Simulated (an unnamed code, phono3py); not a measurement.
# SrCl2 (Fm-3m): thermal conductivity with phono3py, part 4 of 5

Wanted: the sensitivity of κ of SrCl2 to the choices of the transport step.

Experimental results on record:
- thermal conductivity 2.3 W/m/K near room temperature (given in “Predicting the lattice thermal conductivity of solids by solving the Boltzmann transport equation: AFLOW - AAPL an automated, accurate and efficient framework”, 2017, arXiv:1611.05481)

phono3py 4.10.0; DFT RPBE, scalar-relativistic, plane waves, PAW; PAW set soft_1; phono3py on the unnamed code's force constants.

So far, κ at 300 K (W/m/K): step 2 (relaxation-time solution) 0.958; step 14 (boundary mean free path 0.03 micrometre) 0.787; step 15 (boundary mean free path 0.3 micrometre) 0.927; step 16 (solver LBTE) 0.972; step 17 (solver RTA with coherences (SMM19)) 1.20.

### 18. Gaussian smearing, third order supercell 2×2×2, supercell 4×4×4

A Gaussian replaces the tetrahedron method for energy conservation; its width must match the mesh.

File phono3py.yaml:

```yaml
phono3py:
  version: "4.10.0"
  frequency_unit_conversion_factor: 15.633302
  symmetry_tolerance: 1.00000e-05

physical_unit:
  atomic_mass: "AMU"
  length: "angstrom"

space_group:
  type: "Fm-3m"
  number: 225
  Hall_symbol: "-F 4 2 3"

primitive_matrix:
- [  1.000000000000000,  0.000000000000000,  0.000000000000000 ]
- [  0.000000000000000,  1.000000000000000,  0.000000000000000 ]
- [  0.000000000000000,  0.000000000000000,  1.000000000000000 ]

supercell_matrix:
- [   2,   0,   0 ]
- [   0,   2,   0 ]
- [   0,   0,   2 ]

# [primitive_cell block left out]
unit_cell:
  lattice:
  - [     0.000000000000000,     3.590910452700000,     3.590910452700000 ] # a
  - [     3.590910452700000,     0.000000000000000,     3.590910452700000 ] # b
  - [     3.590910452700000,     3.590910452700000,     0.000000000000000 ] # c
  points:
  - symbol: Sr # 1
    coordinates: [  0.000000000000000,  0.000000000000000,  0.000000000000000 ]
    mass: 87.620000
    reduced_to: 1
  - symbol: Cl # 2
    coordinates: [  0.250000000000000,  0.250000000000000,  0.250000000000000 ]
    mass: 35.450000
    reduced_to: 2
  - symbol: Cl # 3
    coordinates: [  0.750000000000000,  0.750000000000000,  0.750000000000000 ]
    mass: 35.450000
    reduced_to: 3

# [supercell block left out]
phonon_supercell_matrix:
- [   4,   0,   0 ]
- [   0,   4,   0 ]
- [   0,   0,   4 ]

# [phonon_primitive_cell block left out]
# [phonon_supercell block left out]
nac:
  born_effective_charge:
  - # 1 (Sr)
    - [  2.511665287173259,  0.000000000000000,  0.000000000000000 ]
    - [  0.000000000000000,  2.511665287173259,  0.000000000000000 ]
    - [  0.000000000000000,  0.000000000000000,  2.511665287173259 ]
  - # 2 (Cl)
    - [ -1.255832643586629,  0.000000000000000,  0.000000000000000 ]
    - [  0.000000000000000, -1.255832643586630,  0.000000000000000 ]
    - [  0.000000000000000,  0.000000000000000, -1.255832643586630 ]
  - # 3 (Cl)
    - [ -1.255832643586629,  0.000000000000000,  0.000000000000000 ]
    - [  0.000000000000000, -1.255832643586630,  0.000000000000000 ]
    - [  0.000000000000000,  0.000000000000000, -1.255832643586630 ]
  dielectric_constant:
    - [  2.742667496170113,  0.000000000000000,  0.000000000000000 ]
    - [  0.000000000000000,  2.742667496170113,  0.000000000000000 ]
    - [  0.000000000000000,  0.000000000000000,  2.742667496170113 ]
  unit_conversion_factor: 14.399645
```

Run with:

```sh
> phono3py phono3py.yaml --mesh 15 15 15 --br --isotope --sigma 0.01 --ts 100 300 600
```

Output:

```text
[banner, memory and clock lines left out]
Rust backend (phonors) using rayon (8 threads).
Running in phono3py.load mode.
Spglib version 2.8.0
----------------------------- General settings -----------------------------
Run mode: conductivity-RTA
HDF5 data compression filter: gzip
Crystal structure was read from "phono3py.yaml".
Supercell (dim): [2 2 2]
Phonon supercell (dim-fc2): [4 4 4]
Primitive matrix:
  [1. 0. 0.]
  [0. 1. 0.]
  [0. 0. 1.]
Spacegroup: Fm-3m (225)
Use -v option to watch primitive cell, unit cell, and supercell structures.
NAC parameters were read from "phono3py.yaml".
fc3 was read from "fc3.hdf5".
fc2 was read from "fc2.hdf5".
----------------------------- Force constants ------------------------------
Max drift of fc3: -0.00000000 (xzx) -0.00000000 (xzx) -0.00000000 (xxz)
Max drift of fc2: 0.00000000 (xx) 0.00000000 (xx)
--------------------------- Calculation settings ---------------------------
Non-analytical term correction (NAC): True
NAC unit conversion factor:  14.39964
BZ integration: Smearing=0.01
Temperature:  100.0  300.0  600.0
Cutoff frequency: 0.01
Mesh sampling: [ 15 15 15 ]
Generating grid system ... [ 15 15 15 ]
fc3-r2q-transformation over three atoms: True
--------------------------- Phonon calculations ----------------------------
  PRB 50, 13035(R) (1994), PRB 55, 10355 (1997)
  G-cutoff distance: 0.92, Number of G-points: 307, Lambda: 0.16
Running harmonic phonon calculations...
-------------------- Lattice thermal conductivity (RTA) --------------------
Running heat capacity calculations...
Running velocity calculations...
Running isotope scattering calculations sigma=0.01...
======================= Grid point 0 (1/120) =======================
q-point: ( 0.00  0.00  0.00)
Boundary mean free path (millimeter): 1000.000
Mass variance parameters: 6.10e-05 5.83e-04 5.83e-04
Number of triplets: 120
Frequency     group velocity (x, y, z)     |gv|
  -0.000   (   0.000    0.000    0.000)    0.000
  -0.000   (   0.000    0.000    0.000)    0.000
   0.000   (   0.000    0.000    0.000)    0.000
   3.208   (   0.000    0.000    0.000)    0.000
   3.208   (   0.000    0.000    0.000)    0.000
   3.208   (   0.000    0.000    0.000)    0.000
   4.769   (   0.000    0.000    0.000)    0.000
   4.769   (   0.000    0.000    0.000)    0.000
   4.769   (   0.000    0.000    0.000)    0.000
======================= Grid point 1 (2/120) =======================
q-point: ( 0.07  0.00  0.00)
Boundary mean free path (millimeter): 1000.000
Mass variance parameters: 6.10e-05 5.83e-04 5.83e-04
Number of triplets: 344
Frequency     group velocity (x, y, z)     |gv|
   0.389   ( -13.796   13.796   13.796)   23.896
   0.389   ( -13.796   13.796   13.796)   23.896
   0.583   ( -20.708   20.708   20.708)   35.867
   3.218   (  -0.678    0.678    0.678)    1.173
   3.218   (  -0.678    0.678    0.678)    1.173
   4.753   (   1.119   -1.119   -1.119)    1.938
   4.753   (   1.119   -1.119   -1.119)    1.938
[...]
[117 grid points left out]
======================= Grid point 802 (120/120) =======================
q-point: (-0.27  0.47  0.20)
Boundary mean free path (millimeter): 1000.000
Mass variance parameters: 6.10e-05 5.83e-04 5.83e-04
Number of triplets: 904
Frequency     group velocity (x, y, z)     |gv|
[...]
1.920   ( -12.707   -7.219    0.000)   14.614
   2.028   (   2.015    0.351   -0.000)    2.045
   2.976   (  -0.748   21.496   -0.000)   21.509
   3.165   (   1.474  -19.847    0.000)   19.902
   3.831   (   0.667   26.878   -0.000)   26.886
   4.090   (  -2.202  -25.456    0.000)   25.551
   5.207   (   2.228    2.268   -0.000)    3.179
   5.548   (   1.182   -1.844    0.000)    2.191
=================== End of collection of collisions ===================
----------- Thermal conductivity (W/m-k) for sigma=0.01 -----------
#  T(K)        xx         yy         zz         yz         xz         xy
  100.0       2.900      2.900      2.900     -0.000     -0.000      0.000
  300.0       0.956      0.956      0.956     -0.000     -0.000      0.000
  600.0       0.479      0.479      0.479     -0.000     -0.000      0.000

Thermal conductivity related properties and sigma 0.01
were written into "kappa-m151515-s0.01.hdf5".
Summary of calculation was written in "phono3py.yaml".
```

Wall time 7.1 s (8 threads of Arm Neoverse N1, shared host); peak memory 0.25 GiB.

Numbers from this step:

```
κ at 300 K            : 0.9564 W/m/K
κ xx, yy, zz at 300 K : 0.9564, 0.9564, 0.9564 W/m/K
```

W/m/K. Kappa, by row:

```tsv
T (K)	xx	yy	zz	yz	xz	xy
100	2.9	2.9	2.9	0	0	0
300	0.9564	0.9564	0.9564	0	0	0
600	0.4786	0.4786	0.4786	0	0	0
```

With a width of 0.01 THz κ at 300 K is 0.956 W/(m K), -0.1 % from the tetrahedron value.

### 19. Gaussian smearing, third order supercell 2×2×2, supercell 4×4×4 (run 2)

A Gaussian replaces the tetrahedron method for energy conservation; its width must match the mesh.

phono3py.yaml is that of step 18.

Run with:

```sh
> phono3py phono3py.yaml --mesh 15 15 15 --br --isotope --sigma 0.1 --ts 100 300 600
```

Output:

```text
[banner, memory and clock lines left out]
Rust backend (phonors) using rayon (8 threads).
Running in phono3py.load mode.
Spglib version 2.8.0
----------------------------- General settings -----------------------------
Run mode: conductivity-RTA
HDF5 data compression filter: gzip
Crystal structure was read from "phono3py.yaml".
Supercell (dim): [2 2 2]
Phonon supercell (dim-fc2): [4 4 4]
Primitive matrix:
  [1. 0. 0.]
  [0. 1. 0.]
  [0. 0. 1.]
Spacegroup: Fm-3m (225)
Use -v option to watch primitive cell, unit cell, and supercell structures.
[...]
5.207   (   2.228    2.268   -0.000)    3.179
   5.548   (   1.182   -1.844    0.000)    2.191
=================== End of collection of collisions ===================
----------- Thermal conductivity (W/m-k) for sigma=0.1 -----------
#  T(K)        xx         yy         zz         yz         xz         xy
  100.0       2.876      2.876      2.876     -0.000     -0.000      0.000
  300.0       0.949      0.949      0.949     -0.000     -0.000      0.000
  600.0       0.475      0.475      0.475     -0.000     -0.000      0.000

Thermal conductivity related properties and sigma 0.1
were written into "kappa-m151515-s0.1.hdf5".
Summary of calculation was written in "phono3py.yaml".
```

It took 7.1 s on 8 threads; peak memory 0.25 GiB; 40 s of CPU time.

Numbers from this step:

```
κ at 300 K            : 0.9493 W/m/K
κ xx, yy, zz at 300 K : 0.9493, 0.9493, 0.9493 W/m/K
```

W/m/K. Kappa, by row:

```tsv
T (K)	xx	yy	zz	yz	xz	xy
100	2.876	2.876	2.876	0	0	0
300	0.9493	0.9493	0.9493	0	0	0
600	0.475	0.475	0.475	0	0	0
```

With a width of 0.1 THz κ at 300 K is 0.949 W/(m K), -0.9 % from the tetrahedron value.

### 20. Two-phonon phase space, third order supercell 2×2×2, supercell 4×4×4

The two-phonon density of states counts the channels open to a mode, without matrix elements.

phono3py.yaml is that of step 19.

Run with:

```sh
> phono3py phono3py.yaml --mesh 17 17 17 --jdos --gp 0 --num-freq-points 80
```

Output:

```text
[banner, memory and clock lines left out]
Rust backend (phonors) using rayon (8 threads).
Running in phono3py.load mode.
Spglib version 2.8.0
----------------------------- General settings -----------------------------
Run mode: jdos
HDF5 data compression filter: gzip
Crystal structure was read from "phono3py.yaml".
Supercell (dim): [2 2 2]
Phonon supercell (dim-fc2): [4 4 4]
Primitive matrix:
  [1. 0. 0.]
  [0. 1. 0.]
  [0. 0. 1.]
Spacegroup: Fm-3m (225)
Use -v option to watch primitive cell, unit cell, and supercell structures.
NAC parameters were read from "phono3py.yaml".
fc3 was read from "fc3.hdf5".
fc2 was read from "fc2.hdf5".
----------------------------- Force constants ------------------------------
Max drift of fc3: -0.00000000 (xzx) -0.00000000 (xzx) -0.00000000 (xxz)
Max drift of fc2: 0.00000000 (xx) 0.00000000 (xx)
--------------------------- Calculation settings ---------------------------
Non-analytical term correction (NAC): True
NAC unit conversion factor:  14.39964
BZ integration: Tetrahedron-method
Cutoff frequency: 0.01
Number of frequency sampling points: 80
Mesh sampling: [ 17 17 17 ]
Generating grid system ... [ 17 17 17 ]
  PRB 50, 13035(R) (1994), PRB 55, 10355 (1997)
  G-cutoff distance: 0.92, Number of G-points: 307, Lambda: 0.16
--------------------------------- Joint DOS ---------------------------------
Running harmonic phonon calculations...
======================= Grid point 0 (1/1) =======================
q-point: ( 0.00  0.00  0.00)
Number of triplets: 165
Frequency
  -0.000
  -0.000
   0.000
   3.208
   3.208
   3.208
   4.769
   4.769
   4.769
Tetrahedron method is used.
Calculations at 80 frequency points are divided into 8 batches.
1/8: [ 1  2  3  4  5  6  7  8  9 10]
2/8: [11 12 13 14 15 16 17 18 19 20]
3/8: [21 22 23 24 25 26 27 28 29 30]
4/8: [31 32 33 34 35 36 37 38 39 40]
5/8: [41 42 43 44 45 46 47 48 49 50]
6/8: [51 52 53 54 55 56 57 58 59 60]
7/8: [61 62 63 64 65 66 67 68 69 70]
8/8: [71 72 73 74 75 76 77 78 79 80]
JDOS is written into "jdos-m171717-g0.dat".
```

It took 1.7 s on 8 threads; peak memory 0.25 GiB.

The joint density of states at Gamma has structure finer than the step of the table below, so its rows give means over 0.5 THz, whole bins alone (the curve runs from 0 to 12.4 THz). Peaks (THz: height): absorption class 0.94: 31.5, 1.89: 22.6; decay class 4.88: 11.5, 7.23: 18.6, 8.02: 18.1, 9.28: 10.7, 10.69: 6.07.

Joint density of states at Gamma against frequency; means over each step:

```tsv
frequency (THz)	absorption class (1/THz)	decay class (1/THz)
0.5	23.2	0.0249
1.0	28.2	0.113
1.5	22.1	0.249
2.0	20.6	0.454
2.5	14.7	0.792
3.0	12.8	1.49
3.5	8.89	4.40
4.0	3.89	6.83
4.5	1.21	10.2
5.0	0.495	10.8
5.5	0.214	12.9
6.0	0.0318	14.3
6.5	0	15.2
7.0	0	16.5
7.5	0	15.7
8.0	0	14.8
8.5	0	10.7
9.0	0	8.29
9.5	0	7.27
10.0	0	4.11
10.5	0	4.49
11.0	0	1.80
11.5	0	0.580
12.0	0	0.177
```

### 21. Without the dipole term, third order supercell 2×2×2, supercell 4×4×4

Dropping the dipole term tests how much its part of the interpolation matters for κ.

phono3py.yaml is that of step 20.

Run with:

```sh
> phono3py phono3py.yaml --mesh 15 15 15 --br --isotope --nonac --ts 100 300 600
```

Output:

```text
Rust backend (phonors) using rayon (8 threads).
Running in phono3py.load mode.
Spglib version 2.8.0
----------------------------- General settings -----------------------------
Run mode: conductivity-RTA
HDF5 data compression filter: gzip
Crystal structure was read from "phono3py.yaml".
Supercell (dim): [2 2 2]
Phonon supercell (dim-fc2): [4 4 4]
Primitive matrix:
  [1. 0. 0.]
  [0. 1. 0.]
  [0. 0. 1.]
Spacegroup: Fm-3m (225)
Use -v option to watch primitive cell, unit cell, and supercell structures.
fc3 was read from "fc3.hdf5".
fc2 was read from "fc2.hdf5".
----------------------------- Force constants ------------------------------
Max drift of fc3: -0.00000000 (xzx) -0.00000000 (xzx) -0.00000000 (xxz)
Max drift of fc2: 0.00000000 (xx) 0.00000000 (xx)
--------------------------- Calculation settings ---------------------------
BZ integration: Tetrahedron-method
Temperature:  100.0  300.0  600.0
Cutoff frequency: 0.01
Mesh sampling: [ 15 15 15 ]
Generating grid system ... [ 15 15 15 ]
fc3-r2q-transformation over three atoms: True
--------------------------- Phonon calculations ----------------------------
Running harmonic phonon calculations...
-------------------- Lattice thermal conductivity (RTA) --------------------
Running heat capacity calculations...
Running velocity calculations...
Running isotope scattering calculations with tetrahedron method...
======================= Grid point 0 (1/120) =======================
q-point: ( 0.00  0.00  0.00)
Boundary mean free path (millimeter): 1000.000
Mass variance parameters: 6.10e-05 5.83e-04 5.83e-04
Number of triplets: 120
Frequency     group velocity (x, y, z)     |gv|
   0.000   (   0.000    0.000    0.000)    0.000
   0.000   (   0.000    0.000    0.000)    0.000
   0.000   (   0.000    0.000    0.000)    0.000
   3.208   (   0.000    0.000    0.000)    0.000
   3.208   (   0.000    0.000    0.000)    0.000
   3.208   (   0.000    0.000    0.000)    0.000
   4.769   (   0.000    0.000    0.000)    0.000
   4.769   (   0.000    0.000    0.000)    0.000
   4.769   (   0.000    0.000    0.000)    0.000
======================= Grid point 1 (2/120) =======================
q-point: ( 0.07  0.00  0.00)
Boundary mean free path (millimeter): 1000.000
Mass variance parameters: 6.10e-05 5.83e-04 5.83e-04
Number of triplets: 344
Frequency     group velocity (x, y, z)     |gv|
   0.381   ( -13.578   13.578   13.578)   23.518
   0.381   ( -13.578   13.578   13.578)   23.518
   0.594   ( -21.023   21.023   21.023)   36.414
   3.228   (  -1.312    1.312    1.312)    2.272
   3.228   (  -1.312    1.312    1.312)    2.272
   3.648   ( -28.099   28.099   28.099)   48.668
   4.751   (   1.230   -1.230   -1.230)    2.131
[...]
[117 grid points left out]
======================= Grid point 802 (120/120) =======================
q-point: (-0.27  0.47  0.20)
Boundary mean free path (millimeter): 1000.000
Mass variance parameters: 6.10e-05 5.83e-04 5.83e-04
Number of triplets: 904
Frequency     group velocity (x, y, z)     |gv|
[...]
1.926   ( -13.435   -8.434    0.000)   15.863
   2.032   (   1.302   -0.246   -0.000)    1.325
   2.984   (   0.368   18.924   -0.000)   18.927
   3.150   (   2.448  -17.982    0.000)   18.148
   3.835   (   0.426   26.427   -0.000)   26.431
   4.084   (  -1.842  -24.853    0.000)   24.921
   5.207   (   2.716    1.634   -0.000)    3.169
   5.543   (   1.724   -1.263   -0.000)    2.137
=================== End of collection of collisions ===================
----------- Thermal conductivity (W/m-k) with tetrahedron method -----------
#  T(K)        xx         yy         zz         yz         xz         xy
  100.0       2.856      2.856      2.856     -0.000     -0.000      0.000
  300.0       0.951      0.951      0.951     -0.000     -0.000      0.000
  600.0       0.476      0.476      0.476     -0.000     -0.000      0.000

Thermal conductivity related properties were written into
"kappa-m151515.hdf5".
Summary of calculation was written in "phono3py.yaml".
```

It took 9.7 s on 8 threads; peak memory 0.25 GiB.

This step gave:

```
κ at 300 K            : 0.9507 W/m/K
κ xx, yy, zz at 300 K : 0.9507, 0.9507, 0.9507 W/m/K
```

W/m/K. Kappa, by row:

```tsv
T (K)	xx	yy	zz	yz	xz	xy
100	2.856	2.856	2.856	0	0	0
300	0.9507	0.9507	0.9507	0	0	0
600	0.4763	0.4763	0.4763	0	0	0
```

κ at 300 K goes from 0.958 to 0.951 W/(m K). Only the interpolation between the solved wavevectors changes, and the fewer these are, the more it matters.

(Part 4 of 5 ends here.)

[Logs are printed without paths, hosts, clocks, repeated set-up lines and the standing remarks that a program may print on its own settings, such as how far it seeks lower states.]

[Hosts, paths, dates, database ids (printed as entryN), source tags and the programs' standing remarks are cut or masked in the printed files.]

[A step with changed settings may run another functional than the one named; its input shows which.]

[Pressures of single members of a volume series are the stress at the run's cutoff; with an incomplete basis they can lie off −dE/dV of the same runs, and they are not shown converged.]
